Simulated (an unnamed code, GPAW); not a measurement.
# Accuracy in the optics of CrSnS3 (model structure)

Settings are changed, step by step, from a base run on CrSnS3 (model structure). The cell was made here by substitution or stacking, whether or not such a phase is known. It was built so: All O replaced by S and Pb replaced by Sn in the Pm-3m structure of CrPbO3. The cell is first relaxed with the unnamed code.

Method: DFT, RPBE, plane-wave PAW (GPAW data sets), scalar-relativistic, RPA, optical limit, in GPAW 26.7.0.

Most raw output is cut from this account.

## 1. The starting structure

The structure is cubic, space group Pm-3m (No. 221). Conventional cell: a = 4.720 Å, b = 4.720 Å, c = 4.720 Å, α = 90.00°, β = 90.00°, γ = 90.00°. Nearest to Sn lie 12 S at 3.34 Å. Nearest to Cr lie 6 S at 2.36 Å. S has 2 Cr at 2.36 Å nearest. All O replaced by S and Pb replaced by Sn in the Pm-3m structure of CrPbO3. Farther neighbours and most contacts between anions are not listed.

## 2. Relaxation

Spectra hang on bond lengths, so the cell is first brought to its minimum.

This step: DFT, RPBE, plane-wave PAW, default files, scalar-relativistic, relaxation (unnamed code).

input.yaml

```yaml
crystal:
  lattice:
    - [4.71993204, 0.0, 0.0]
    - [0.0, 4.71993204, 0.0]
    - [0.0, 0.0, 4.71993204]
  atoms:
    - { symbol: Sn, position: [0.5, 0.5, 0.5] }
    - { symbol: Cr, position: [0.0, 0.0, 0.0], spin: 3.0 }
    - { symbol: S, position: [0.5, 0.0, 0.0] }
    - { symbol: S, position: [0.0, 0.5, 0.0] }
    - { symbol: S, position: [0.0, 0.0, 0.5] }
magnetization:
  spin_polarized: true
kpoints:
  mp_grid: { grid: [5, 5, 5] }
scf:
  occupations: { method: fermi_dirac, width: 0.05 }
hamiltonian:
  xc: rpbe
output:
  forces: true
  stress: true
relax:
  f_tol: 0.02
  max_steps: 50
  cell: {}
```

On the command line:

```sh
$ dft run input.yaml --threads 1 --pin off --max-ram 4096MiB --backend cpu --events-out ev --progress --plain --runs-dir out
```

It took 27 s on 1 thread of Arm Neoverse V2, shared host; peak memory 0.4 GiB.

The steps of the relaxation:

| step | energy less that of the first step (eV) | largest force component (eV/Å) | pressure (GPa) | volume (Å³) |
| --- | --- | --- | --- | --- |
| 1 | 0.0000 | 0.0000 | -0.60 | 105.15 |
| 2 | -0.0018 | 0.0000 | -0.17 | 104.43 |
| 3 | -0.0020 | 0.0000 | 0.00 | 104.14 |
| 4* | -0.0019 | 0.0000 | 0.00 | 104.14 |

Relaxation steps marked * repeat the geometry before them on a plane-wave basis chosen anew for their cell, so energy and pressure can jump there.

Forces are held to the 48 operations that the run works with; a distortion that breaks them can't arise in this run.

| conventional cell, symmetrised | before | after | change |
| --- | --- | --- | --- |
| a (Å) | 4.720 | 4.705 | -0.3 % |
| b (Å) | 4.720 | 4.705 | -0.3 % |
| c (Å) | 4.720 | 4.705 | -0.3 % |
| volume (Å³/atom) | 21.03 | 20.83 | -1.0 % |

Final coordinates:

```xyz
5
Lattice="4.7048 0.0000 0.0000 0.0000 4.7048 0.0000 0.0000 0.0000 4.7048" Properties=species:S:1:pos:R:3 pbc="T T T"
Sn    2.3524    2.3524    2.3524
Cr    0.0000    0.0000    0.0000
S     2.3524    0.0000    0.0000
S     0.0000    2.3524    0.0000
S     0.0000    0.0000    2.3524
```

The relaxation ends with a pressure of 0.00 GPa.

## 3. Ground state

First the ground state: is it a metal or has it a gap?

This step: DFT, RPBE, plane-wave PAW (GPAW data sets), scalar-relativistic, ground state (GPAW 26.7.0).

gs.py

```python
from ase import Atoms
from ase.dft.bandgap import bandgap
from gpaw import GPAW, PW, FermiDirac

atoms = Atoms(['Sn', 'Cr', 'S', 'S', 'S'],
              cell=[[4.70482831, 0.00000000, 0.00000000],
                    [0.00000000, 4.70482831, 0.00000000],
                    [0.00000000, 0.00000000, 4.70482831]],
              scaled_positions=[[0.50000000, 0.50000000, 0.50000000],
                                [1.00000000, 0.00000000, 0.00000000],
                                [0.50000000, 0.00000000, 0.00000000],
                                [0.00000000, 0.50000000, 0.00000000],
                                [0.00000000, 1.00000000, 0.50000000]],
              pbc=[True, True, True])
atoms.set_initial_magnetic_moments([0.0, 3.0, 0.0, 0.0, 0.0])
atoms.calc = GPAW(mode=PW(400), xc='RPBE', kpts={'size': (5, 5, 5), 'gamma': True},
                  occupations=FermiDirac(0.05), maxiter=150, txt='gs.txt')
print('energy (eV)', atoms.get_potential_energy())
print('Fermi level (eV)', atoms.calc.get_fermi_level())
print('valence electrons', atoms.calc.get_number_of_electrons())
print('gap (eV)', bandgap(atoms.calc, output=None)[0])
print('direct gap (eV)', bandgap(atoms.calc, direct=True, output=None)[0])
print('moments', atoms.get_magnetic_moments().round(3).tolist())
atoms.calc.write('gs.gpw')
```

On the command line:

```sh
$ OMP_NUM_THREADS=1 python gs.py
```

Numbers from this step:

```
energy       : -24.37 eV
Fermi energy : 5.817 eV
electrons    : 38
site moments : 0.029, 2.484, -0.029, -0.029, -0.029 μB
```

There are states at the Fermi level within the smearing, so the occupations stay smeared and the carriers get a Drude term.

## 4. Bands for the response

The response needs many more empty bands than the density does.

This step: DFT, RPBE, plane-wave PAW (GPAW data sets), scalar-relativistic, bands at fixed density (GPAW 26.7.0).

nscf.py

```python
from ase.dft.bandgap import bandgap
from gpaw import GPAW, FermiDirac

calc = GPAW('gs.gpw').fixed_density(kpts={'size': (8, 8, 8), 'gamma': True}, nbands=60, convergence={'bands': 54},
                                    occupations=FermiDirac(0.05), txt='nscf.txt')
print('gap (eV)', bandgap(calc, output=None)[0])
print('direct gap (eV)', bandgap(calc, direct=True, output=None)[0])
print('top band over the Fermi level (eV)', min(calc.get_eigenvalues(kpt=k)[53] for k in range(len(calc.get_ibz_k_points()))) - calc.get_fermi_level())
calc.write('full.gpw', mode='all')
```

On the command line:

```sh
$ OMP_NUM_THREADS=1 python nscf.py
```

## 5. Dielectric function, RPA

Transitions between filled and empty bands, summed over the zone, give the optical response, so mesh, band count and broadening shape it.

The induced potential is part of this response.

This step: DFT, RPBE, plane-wave PAW (GPAW data sets), scalar-relativistic, RPA, optical limit (GPAW 26.7.0).

df.py

```python
from gpaw.response.df import DielectricFunction

df = DielectricFunction('full.gpw', frequencies={'type': 'nonlinear', 'domega0': 0.03, 'omega2': 8},
                        ecut=50,
                        eta=0.2,
                        nbands=54,
                        rate=0.03,
                        txt='df.txt')
for direction in ['x']:
    df.get_dielectric_function(xc='RPA', direction=direction, filename=f'df_{direction}.csv')
```

On the command line:

```sh
$ OMP_NUM_THREADS=1 python df.py
```

Sum at mesh points, not converged in k. Table of Im ε, E ∥ x by photon energy; read off at these points:

photon energy (eV), Im ε, E ∥ x and a bar:
```
      1.0       10.9 ####################
      2.0       15.2 #############################
      2.1       15.5 ##############################
      3.0       11.5 ######################
      4.0        8.9 ################
      5.0        5.6 #########
      6.0        3.0 ####
      7.0        2.5 ###
      8.0        3.3 ####
      9.0        3.1 ####
     10.0        2.7 ###
     11.0        2.9 ####
     12.0        1.9 ##
     13.0        1.6 #
     14.0        1.4 
     15.0        1.3 
     16.0        1.3 
     17.0        1.3 
     18.0        1.2
```

The Im ε, E ∥ x has a distinct peak at 2.13 eV. 

## 6. Fewer bands

The geometry of step 5 again, with the band count changed.

How many empty bands does the window need?

Edit df.py of step 5 so:

```diff
@@ -5,3 +5,3 @@
                         eta=0.2,
-                        nbands=54,
+                        nbands=30,
                         rate=0.03,
```

On the command line:

```sh
$ OMP_NUM_THREADS=1 python df.py
```

The runs together. The Im ε by photon energy; read off at these points:

| photon energy (eV) | base run | fewer bands |
| --- | --- | --- |
| 1.0 | 10.9 | 10.9 |
| 2.0 | 15.2 | 15.2 |
| 2.1 | 15.5 | 15.6 |
| 3.0 | 11.5 | 11.6 |
| 4.0 | 8.88 | 9.02 |
| 5.0 | 5.56 | 5.83 |
| 6.0 | 2.95 | 3.20 |
| 7.0 | 2.45 | 2.61 |
| 8.0 | 3.28 | - |
| 9.0 | 3.09 | - |
| 10.0 | 2.72 | - |
| 11.0 | 2.95 | - |
| 12.0 | 1.93 | - |
| 13.0 | 1.62 | - |
| 14.0 | 1.38 | - |
| 15.0 | 1.31 | - |
| 16.0 | 1.25 | - |
| 17.0 | 1.29 | - |
| 18.0 | 1.20 | - |

The Im ε (base run) has a distinct peak at 2.13 eV. 

## 7. Carrier damping, 0.01 eV

The carriers' scattering rate is a typed number in the Drude term.

Edit df.py of step 6 so:

```diff
@@ -5,4 +5,4 @@
                         eta=0.2,
-                        nbands=30,
-                        rate=0.03,
+                        nbands=54,
+                        rate=0.01,
                         txt='df.txt')
```

On the command line:

```sh
$ OMP_NUM_THREADS=1 python df.py
```

The runs together. The Im ε by photon energy; read off at these points:

| photon energy (eV) | base run | carrier damping, 0.01 eV |
| --- | --- | --- |
| 1.0 | 10.9 | 10.5 |
| 2.0 | 15.2 | 15.1 |
| 2.1 | 15.5 | 15.5 |
| 3.0 | 11.5 | 11.5 |
| 4.0 | 8.88 | 8.88 |
| 5.0 | 5.56 | 5.56 |
| 6.0 | 2.95 | 2.95 |
| 7.0 | 2.45 | 2.45 |
| 8.0 | 3.28 | 3.28 |
| 9.0 | 3.09 | 3.09 |
| 10.0 | 2.72 | 2.72 |
| 11.0 | 2.95 | 2.95 |
| 12.0 | 1.93 | 1.93 |
| 13.0 | 1.62 | 1.62 |
| 14.0 | 1.38 | 1.38 |
| 15.0 | 1.31 | 1.31 |
| 16.0 | 1.25 | 1.25 |
| 17.0 | 1.29 | 1.29 |
| 18.0 | 1.20 | 1.20 |

The Im ε (base run) has a distinct peak at 2.13 eV. 

## 8. A changed input

In this try the input is made faulty on purpose, to show what that does.

Edit df.py of step 7 so:

```diff
@@ -4,5 +4,5 @@
                         ecut=50,
-                        eta=0.2,
+                        eta=2.0,
                         nbands=54,
-                        rate=0.01,
+                        rate=0.03,
                         txt='df.txt')
```

On the command line:

```sh
$ OMP_NUM_THREADS=1 python df.py
```

The run finished. A setting was moved off its sound value on purpose, so it serves as a test and not as the result.

The fault put into the input: a broadening of electronvolts.

The cure is to go back to the base run's input.

The runs together. The Im ε by photon energy; read off at these points:

| photon energy (eV) | sound run | this run |
| --- | --- | --- |
| 0.50 | 36.5 | 7.05 |
| 1.00 | 10.9 | 4.58 |
| 1.50 | 9.78 | 5.30 |
| 2.00 | 15.2 | 5.89 |
| 2.13 | 15.5 | 6.00 |
| 2.50 | 15.4 | 6.18 |
| 2.74 | 13.0 | 6.22 |
| 3.00 | 11.5 | 6.18 |
| 3.50 | 10.3 | 5.95 |
| 4.00 | 8.88 | 5.57 |
| 4.50 | 7.01 | 5.10 |
| 5.00 | 5.56 | 4.59 |
| 5.50 | 3.96 | 4.11 |
| 6.00 | 2.95 | 3.70 |
| 6.50 | 2.30 | 3.37 |
| 7.00 | 2.45 | 3.13 |
| 7.50 | 2.88 | 2.96 |
| 8.00 | 3.28 | 2.83 |
| 8.50 | 2.97 | 2.72 |
| 9.00 | 3.09 | 2.61 |
| 9.50 | 2.63 | 2.51 |
| 10.00 | 2.72 | 2.41 |
| 10.50 | 2.51 | 2.31 |
| 11.00 | 2.95 | 2.20 |
| 11.50 | 2.57 | 2.08 |
| 12.00 | 1.93 | 1.95 |
| 12.50 | 1.78 | 1.83 |
| 13.00 | 1.62 | 1.71 |
| 13.50 | 1.51 | 1.60 |
| 14.00 | 1.38 | 1.51 |
| 14.50 | 1.36 | 1.43 |
| 15.00 | 1.31 | 1.36 |
| 15.50 | 1.15 | 1.30 |
| 16.00 | 1.25 | 1.25 |
| 16.50 | 1.31 | 1.21 |
| 17.00 | 1.29 | 1.16 |
| 17.50 | 1.42 | 1.10 |
| 18.00 | 1.20 | 1.03 |
| 18.50 | 1.01 | 0.963 |

## 9. Local-field cutoff, 130 eV

Local fields come from the short-wavelength part of the response; the cutoff sets how many plane waves describe it.

Edit df.py of step 8 so:

```diff
@@ -3,4 +3,4 @@
 df = DielectricFunction('full.gpw', frequencies={'type': 'nonlinear', 'domega0': 0.03, 'omega2': 8},
-                        ecut=50,
-                        eta=2.0,
+                        ecut=130,
+                        eta=0.2,
                         nbands=54,
```

On the command line:

```sh
$ OMP_NUM_THREADS=1 python df.py
```

The runs together. The Im ε by photon energy; read off at these points:

| photon energy (eV) | base run | local-field cutoff, 130 eV |
| --- | --- | --- |
| 0.50 | 36.5 | 36.5 |
| 1.00 | 10.9 | 10.9 |
| 1.50 | 9.78 | 9.74 |
| 2.00 | 15.2 | 15.1 |
| 2.13 | 15.5 | 15.4 |
| 2.50 | 15.4 | 15.3 |
| 3.00 | 11.5 | 11.5 |
| 3.50 | 10.3 | 10.3 |
| 4.00 | 8.88 | 8.89 |
| 4.50 | 7.01 | 7.07 |
| 5.00 | 5.56 | 5.64 |
| 5.50 | 3.96 | 4.15 |
| 6.00 | 2.95 | 3.17 |
| 6.50 | 2.30 | 2.47 |
| 7.00 | 2.45 | 2.51 |
| 7.50 | 2.88 | 2.84 |
| 8.00 | 3.28 | 3.20 |
| 8.50 | 2.97 | 2.87 |
| 9.00 | 3.09 | 2.96 |
| 9.50 | 2.63 | 2.50 |
| 10.00 | 2.72 | 2.58 |
| 10.50 | 2.51 | 2.39 |
| 11.00 | 2.95 | 2.76 |
| 11.50 | 2.57 | 2.34 |
| 12.00 | 1.93 | 1.74 |
| 12.50 | 1.78 | 1.56 |
| 13.00 | 1.62 | 1.42 |
| 13.50 | 1.51 | 1.29 |
| 14.00 | 1.38 | 1.20 |
| 14.50 | 1.36 | 1.15 |
| 15.00 | 1.31 | 1.13 |
| 15.50 | 1.15 | 1.06 |
| 16.00 | 1.25 | 1.00 |
| 16.50 | 1.31 | 1.25 |
| 17.00 | 1.29 | 1.56 |
| 17.50 | 1.42 | 2.07 |
| 18.00 | 1.20 | 1.68 |
| 18.50 | 1.01 | 1.27 |

The Im ε (base run) has a distinct peak at 2.13 eV. 

## 10. Results

The carriers' damping of 0.03 eV is typed, not computed; it shapes the response at the lowest energies. Spin-orbit coupling is left out although heavy atoms are present. The magnetic state comes from one start and need not be the lowest. The curves end at 19 eV, about where the summed bands run out. In this version of GPAW the matrix elements of the optical limit are incomplete, which can lower ε − 1 by up to a tenth where first-row anions or d states rule, and shift it by more in d metals. GPAW's carrier term has the form −ωp²/(ω + i·rate)², which damps like twice the rate and fails at low energy, so the curves leave the lowest energies out. In the base run the sum runs over mesh points 0.17 Å⁻¹ apart with no interpolation, so peaks are partly noise of the mesh, and the Drude plasma energy, a sum over the Fermi surface, isn't converged.

[Machine, clock and banner lines and Python warnings are left out of the logs.]

[Logs are printed without paths, hosts, clocks, repeated set-up lines and the standing remarks that a program may print on its own settings, such as how far it seeks lower states.]

[Hosts, paths, dates, database ids (printed as entryN), source tags and the programs' standing remarks are cut or masked in the printed files.]
